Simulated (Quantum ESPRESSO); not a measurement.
# Band extrema and thermoelectric coefficients of CsBr

Aim: where do the bands of CsBr have their extrema, how heavy are electrons and holes, and what Seebeck coefficient follows?

Program: Quantum ESPRESSO 7.5. Level of theory: DFT LDA, scalar-relativistic, plane waves, PseudoDojo norm-conserving pseudopotentials. Results are calculated unless marked as measured.

The database entry behind the starting cell differs from later determinations by our own check (0.1 to 0.3 % short, probably kX units), so it need not match the best structure at ambient conditions.

## (1) Starting point

Symmetry: Pm-3m, No. 221, cubic system. Conventional cell: a = 4.286 Å, b = 4.286 Å, c = 4.286 Å, α = 90.00°, β = 90.00°, γ = 90.00°. Cs has 8 Br at 3.71 Å nearest. Br has 8 Cs at 3.71 Å nearest. Farther neighbours and most contacts between anions are not listed.

## (2) A first look on a coarse mesh

A coarse mesh with broad smearing shows cheaply whether there is a gap and how far the cell is from rest. The later settings follow from it.

The input, probe.in:

```
&CONTROL
  calculation = 'scf'
  prefix      = 'x'
  outdir      = './tmp'
  pseudo_dir  = './pseudo'
  tprnfor     = .true.
  tstress     = .true.
  verbosity   = 'high'
/
&SYSTEM
  ibrav       = 0
  nat         = 2
  ntyp        = 2
  ecutwfc     = 48.0
  occupations = 'smearing'
  smearing    = 'gaussian'
  degauss     = 0.01
/
&ELECTRONS
  conv_thr         = 1.0d-07
  mixing_beta      = 0.7
  electron_maxstep = 100
/
ATOMIC_SPECIES
 Cs    132.9055  Cs.upf
 Br     79.9040  Br.upf
CELL_PARAMETERS angstrom
     4.286000000    0.000000000    0.000000000
     0.000000000    4.286000000    0.000000000
     0.000000000    0.000000000    4.286000000
ATOMIC_POSITIONS crystal
 Cs     0.000000000   0.000000000   0.000000000
 Br     0.500000000   0.500000000   0.500000000
K_POINTS automatic
 4 4 4 0 0 0
```

Run with:

```console
$ OMP_NUM_THREADS=1 mpirun -n 4 pw.x -nk 4 -in probe.in > probe.out
```

Log:

```text
Program PWSCF v.7.5

     This program is part of the open-source Quantum ESPRESSO suite
     for quantum simulation of materials; please cite
         "P. Giannozzi et al., J. Phys.:Condens. Matter 21 395502 (2009);
         "P. Giannozzi et al., J. Phys.:Condens. Matter 29 465901 (2017);
         "P. Giannozzi et al., J. Chem. Phys. 152 154105 (2020);
     in publications or presentations arising from this work. More details at

     Message from routine setup:
     using ibrav=0 with symmetry is DISCOURAGED, use correct ibrav instead

     G-vector sticks info
     --------------------
     sticks:   dense  smooth     PW     G-vecs:    dense   smooth      PW
     Sum         997     997    293                23847    23847    3887

     Using Slab Decomposition

     bravais-lattice index     =            0
     lattice parameter (alat)  =       8.0994  a.u.
     unit-cell volume          =     531.3163 (a.u.)^3
     number of atoms/cell      =            2
     number of atomic types    =            2
     number of electrons       =        16.00
     number of Kohn-Sham states=           12
     kinetic-energy cutoff     =      48.0000  Ry
     charge density cutoff     =     192.0000  Ry
     scf convergence threshold =      1.0E-07
     mixing beta               =       0.7000
     number of iterations used =            8  plain     mixing
     Exchange-correlation= SLA  PW   NOGX NOGC
                           (   1   4   0   0   0   0   0)

     celldm(1)=   8.099366  celldm(2)=   0.000000  celldm(3)=   0.000000
     celldm(4)=   0.000000  celldm(5)=   0.000000  celldm(6)=   0.000000

     crystal axes: (cart. coord. in units of alat)
               a(1) = (   1.000000   0.000000   0.000000 )
               a(2) = (   0.000000   1.000000   0.000000 )
               a(3) = (   0.000000   0.000000   1.000000 )

     reciprocal axes: (cart. coord. in units 2 pi/alat)
               b(1) = (  1.000000  0.000000  0.000000 )
               b(2) = (  0.000000  1.000000  0.000000 )
               b(3) = (  0.000000  0.000000  1.000000 )

     PseudoPot. # 1 for Cs read from file:
     ./pseudo/Cs.upf
     Pseudo is Norm-conserving + core correction, Zval =  9.0
     Using radial grid of 2328 points,  8 beta functions with:
                l(1) =   0
                l(2) =   0
                l(3) =   1
                l(4) =   1
                l(5) =   2
                l(6) =   2
                l(7) =   3
                l(8) =   3

     PseudoPot. # 2 for Br read from file:
     ./pseudo/Br.upf
     Pseudo is Norm-conserving + core correction, Zval =  7.0
     Using radial grid of 1084 points,  6 beta functions with:
                l(1) =   0
                l(2) =   0
                l(3) =   1
                l(4) =   1
                l(5) =   2
                l(6) =   2

     atomic species   valence    mass     pseudopotential
     Cs                9.00   132.90550     Cs( 1.00)
     Br                7.00    79.90400     Br( 1.00)

     48 Sym. Ops., with inversion, found

                                    s                        frac. trans.

      isym =  1     identity

 cryst.   s( 1) = (     1          0          0      )
                  (     0          1          0      )
                  (     0          0          1      )

 cart.    s( 1) = (  1.0000000  0.0000000  0.0000000 )
                  (  0.0000000  1.0000000  0.0000000 )
                  (  0.0000000  0.0000000  1.0000000 )

      isym =  2     180 deg rotation - cart. axis [0,0,1]

 cryst.   s( 2) = (    -1          0          0      )
                  (     0         -1          0      )
                  (     0          0          1      )

 cart.    s( 2) = ( -1.0000000  0.0000000  0.0000000 )
                  (  0.0000000 -1.0000000  0.0000000 )
                  (  0.0000000  0.0000000  1.0000000 )

      isym =  3     180 deg rotation - cart. axis [0,1,0]

 cryst.   s( 3) = (    -1          0          0      )
                  (     0          1          0      )
                  (     0          0         -1      )

 cart.    s( 3) = ( -1.0000000  0.0000000  0.0000000 )
                  (  0.0000000  1.0000000  0.0000000 )
                  (  0.0000000  0.0000000 -1.0000000 )

      isym =  4     180 deg rotation - cart. axis [1,0,0]

 cryst.   s( 4) = (     1          0          0      )
                  (     0         -1          0      )
                  (     0          0         -1      )

 cart.    s( 4) = (  1.0000000  0.0000000  0.0000000 )
                  (  0.0000000 -1.0000000  0.0000000 )
                  (  0.0000000  0.0000000 -1.0000000 )

      isym =  5     180 deg rotation - cart. axis [1,1,0]

 cryst.   s( 5) = (     0          1          0      )
[...]
cart.    s( 5) = (  0.0000000  1.0000000  0.0000000 )
[...]
isym =  6     180 deg rotation - cart. axis [1,-1,0]

 cryst.   s( 6) = (     0         -1          0      )
[...]
cart.    s( 6) = (  0.0000000 -1.0000000  0.0000000 )
[...]
isym =  7      90 deg rotation - cart. axis [0,0,-1]

 cryst.   s( 7) = (     0         -1          0      )
[...]
cart.    s( 7) = (  0.0000000  1.0000000  0.0000000 )
[...]
isym =  8      90 deg rotation - cart. axis [0,0,1]

 cryst.   s( 8) = (     0          1          0      )
[...]
cart.    s( 8) = (  0.0000000 -1.0000000  0.0000000 )
[...]
isym =  9     180 deg rotation - cart. axis [1,0,1]

 cryst.   s( 9) = (     0          0          1      )
[...]
cart.    s( 9) = (  0.0000000  0.0000000  1.0000000 )
[...]
isym = 10     180 deg rotation - cart. axis [-1,0,1]

 cryst.   s(10) = (     0          0         -1      )
[...]
cart.    s(10) = (  0.0000000  0.0000000 -1.0000000 )
[...]
isym = 11      90 deg rotation - cart. axis [0,1,0]

 cryst.   s(11) = (     0          0         -1      )
[...]
cart.    s(11) = (  0.0000000  0.0000000  1.0000000 )
[...]
isym = 12      90 deg rotation - cart. axis [0,-1,0]

 cryst.   s(12) = (     0          0          1      )
[...]
cart.    s(12) = (  0.0000000  0.0000000 -1.0000000 )
[...]
isym = 13     180 deg rotation - cart. axis [0,1,1]

 cryst.   s(13) = (    -1          0          0      )
[...]
------------------
     ethr =  1.25E-09,  avg # of iterations =  4.5

     End of self-consistent calculation

          k = 0.0000 0.0000 0.0000 (  2945 PWs)   bands (ev):

   -16.9542  -9.5998  -3.4710  -3.4710  -3.4710   2.8358   2.8358   2.8358
     6.9675   7.5315   7.5315  11.9181

     occupation numbers
     1.0000   1.0000   1.0000   1.0000   1.0000   1.0000   1.0000   1.0000
     0.0000   0.0000   0.0000   0.0000

          k = 0.0000 0.0000 0.2500 (  2982 PWs)   bands (ev):

   -16.9268  -9.6073  -3.6893  -3.4155  -3.4155   2.0341   2.7293   2.7293
     7.9199   8.3170   8.8006  11.6235

     occupation numbers
     1.0000   1.0000   1.0000   1.0000   1.0000   1.0000   1.0000   1.0000
     0.0000   0.0000   0.0000   0.0000

          k = 0.0000 0.0000-0.5000 (  2946 PWs)   bands (ev):

   -16.8989  -9.6172  -3.8796  -3.3580  -3.3580   1.4423   2.6176   2.6176
     8.5602   9.9051  10.3029  11.6336

     occupation numbers
     1.0000   1.0000   1.0000   1.0000   1.0000   1.0000   1.0000   1.0000
     0.0000   0.0000   0.0000   0.0000

          k = 0.0000 0.2500 0.2500 (  3003 PWs)   bands (ev):

   -16.9013  -9.5821  -3.7973  -3.6364  -3.3701   2.0103   2.4837   2.7275
     8.3631   8.7007   9.6044  10.6900

     occupation numbers
     1.0000   1.0000   1.0000   1.0000   1.0000   1.0000   1.0000   1.0000
     0.0000   0.0000   0.0000   0.0000

          k = 0.0000 0.2500-0.5000 (  2970 PWs)   bands (ev):

   -16.8755  -9.5579  -3.9835  -3.7529  -3.3234   1.8592   2.4054   2.7204
     8.4538   8.9134  10.5127  10.6424

     occupation numbers
     1.0000   1.0000   1.0000   1.0000   1.0000   1.0000   1.0000   1.0000
     0.0000   0.0000   0.0000   0.0000

          k = 0.0000-0.5000-0.5000 (  3016 PWs)   bands (ev):

   -16.8518  -9.4962  -4.0938  -4.0938  -3.2883   2.2488   2.2488   2.8310
     7.8381   8.1150   9.9391   9.9391

     occupation numbers
     1.0000   1.0000   1.0000   1.0000   1.0000   1.0000   1.0000   1.0000
     0.0000   0.0000   0.0000   0.0000

          k = 0.2500 0.2500 0.2500 (  2998 PWs)   bands (ev):

   -16.8772  -9.5454  -3.7205  -3.7205  -3.6546   2.2665   2.2772   2.2772
     9.5052   9.6721   9.6721  10.1258

     occupation numbers
     1.0000   1.0000   1.0000   1.0000   1.0000   1.0000   1.0000   1.0000
     0.0000   0.0000   0.0000   0.0000

          k = 0.2500 0.2500-0.5000 (  2972 PWs)   bands (ev):

   -16.8527  -9.5085  -3.9879  -3.7227  -3.6394   1.9224   2.0672   2.5006
     9.2097   9.3841   9.7596  10.7225

     occupation numbers
     1.0000   1.0000   1.0000   1.0000   1.0000   1.0000   1.0000   1.0000
     0.0000   0.0000   0.0000   0.0000

          k = 0.2500-0.5000-0.5000 (  3000 PWs)   bands (ev):

   -16.8297  -9.4575  -3.9986  -3.9986  -3.6071   1.9264   1.9264   2.1411
     9.2940   9.5223  10.2704  10.2704

     occupation numbers
     1.0000   1.0000   1.0000   1.0000   1.0000   1.0000   1.0000   1.0000
     0.0000   0.0000   0.0000   0.0000

          k =-0.5000-0.5000-0.5000 (  3016 PWs)   bands (ev):

   -16.8074  -9.4179  -3.8965  -3.8965  -3.8965   1.6127   1.6127   1.6127
    11.0341  11.0341  11.0341  11.7228

     occupation numbers
     1.0000   1.0000   1.0000   1.0000   1.0000   1.0000   1.0000   1.0000
     0.0000   0.0000   0.0000   0.0000

     the Fermi energy is     5.3803 ev

!    total energy              =     -78.70800627 Ry
     estimated scf accuracy    <       0.00000005 Ry
     smearing contrib. (-TS)   =      -0.00000000 Ry
     internal energy E=F+TS    =     -78.70800627 Ry

     The total energy is F=E-TS. E is the sum of the following terms:
     one-electron contribution =      -5.33656350 Ry
     hartree contribution      =       8.78550575 Ry
     xc contribution           =     -24.14097605 Ry
     ewald contribution        =     -58.01597247 Ry

     convergence has been achieved in   6 iterations

     Forces acting on atoms (cartesian axes, Ry/au):

     atom    1 type  1   force =     0.00000000    0.00000000    0.00000000
     atom    2 type  2   force =     0.00000000    0.00000000    0.00000000
     The non-local contrib.  to forces
     atom    1 type  1   force =     0.00000000    0.00000000    0.00000000
     atom    2 type  2   force =     0.00000000    0.00000000    0.00000000
     The ionic contribution  to forces
     atom    1 type  1   force =    -0.00000000   -0.00000000   -0.00000000
     atom    2 type  2   force =     0.00000000    0.00000000    0.00000000
     The local contribution  to forces
     atom    1 type  1   force =     0.00000000   -0.00000000    0.00000000
     atom    2 type  2   force =     0.00000000    0.00000000    0.00000000
     The core correction contribution to forces
     atom    1 type  1   force =     0.00000000   -0.00000000    0.00000000
     atom    2 type  2   force =     0.00000000   -0.00000000    0.00000000
     The Hubbard contrib.    to forces
     atom    1 type  1   force =     0.00000000    0.00000000    0.00000000
     atom    2 type  2   force =     0.00000000    0.00000000    0.00000000
     The SCF correction term to forces
     atom    1 type  1   force =    -0.00000000   -0.00000000    0.00000000
     atom    2 type  2   force =    -0.00000000   -0.00000000    0.00000000

     Total force =     0.000000     Total SCF correction =     0.000000

     Computing stress (Cartesian axis) and pressure

          total   stress  (Ry/bohr**3)                   (kbar)     P=      -16.99
  -0.00011551   0.00000000   0.00000000          -16.99        0.00        0.00
   0.00000000  -0.00011551   0.00000000            0.00      -16.99        0.00
   0.00000000   0.00000000  -0.00011551            0.00        0.00      -16.99

     kinetic stress (kbar)   3527.86      0.00      0.00
                                0.00   3527.86      0.00
                                0.00      0.00   3527.86

     local   stress (kbar)  -2153.44     -0.00     -0.00
                               -0.00  -2153.44     -0.00
                               -0.00     -0.00  -2153.44

     nonloc. stress (kbar)   4668.74      0.00      0.00
                                0.00   4668.74      0.00
                                0.00      0.00   4668.74

     hartree stress (kbar)    810.81      0.00      0.00
                                0.00    810.81     -0.00
                                0.00     -0.00    810.81

     exc-cor stress (kbar)   2049.96      0.00      0.00
                                0.00   2049.96      0.00
                                0.00      0.00   2049.96

     corecor stress (kbar)  -3566.65      0.00     -0.00
                                0.00  -3566.65     -0.00
                               -0.00     -0.00  -3566.65

     ewald   stress (kbar)  -5354.28      0.00      0.00
                                0.00  -5354.28      0.00
                                0.00      0.00  -5354.28

     hubbard stress (kbar)      0.00      0.00      0.00
                                0.00      0.00      0.00
                                0.00      0.00      0.00

     DFT-D   stress (kbar)      0.00      0.00      0.00
[...]
XDM     stress (kbar)      0.00      0.00      0.00
[...]
dft-nl  stress (kbar)      0.00      0.00      0.00
                                0.00      0.00      0.00
                                0.00      0.00      0.00

     TS-vdW  stress (kbar)      0.00      0.00      0.00
                                0.00      0.00      0.00
                                0.00      0.00      0.00

     MDB     stress (kbar)      0.00      0.00      0.00
                                0.00      0.00      0.00
                                0.00      0.00      0.00

     3D-RISM stress (kbar)      0.00      0.00      0.00
                                0.00      0.00      0.00
                                0.00      0.00      0.00

     Writing all to output data dir ./tmp/x.save/ :
     XML data file, charge density, pseudopotentials, collected wavefunctions

   JOB DONE.
```

Elapsed: 5.6 s, on 4 MPI ranks of Intel Xeon Platinum 8259CL at 2.50GHz (Skylake/Cascade Lake), shared host; peak memory 0.08 GiB.

A gap read on the k-mesh alone can miss the band edges.

Numbers from this step:

| Property | Result |
| --- | --- |
| free energy | -1070.8770 eV |
| energy per atom | -535.4385 eV |
| volume per atom | 39.37 Å³ |
| pressure | -1.699 GPa |
| gap on the ground-state mesh | 4.132 eV |

The cell starts stretched (-1.7 GPa), and the mesh shows a gap of 4.13 eV.

(Continued in part 2 of 3.)

[Launcher and loader lines and one remark on files are left out of these logs.]

[Logs are printed without paths, hosts, clocks, repeated set-up lines and the standing remarks that a program may print on its own settings, such as how far it seeks lower states.]

[Hosts, paths, dates, database ids (printed as entryN), source tags and the programs' standing remarks are cut or masked in the printed files.]
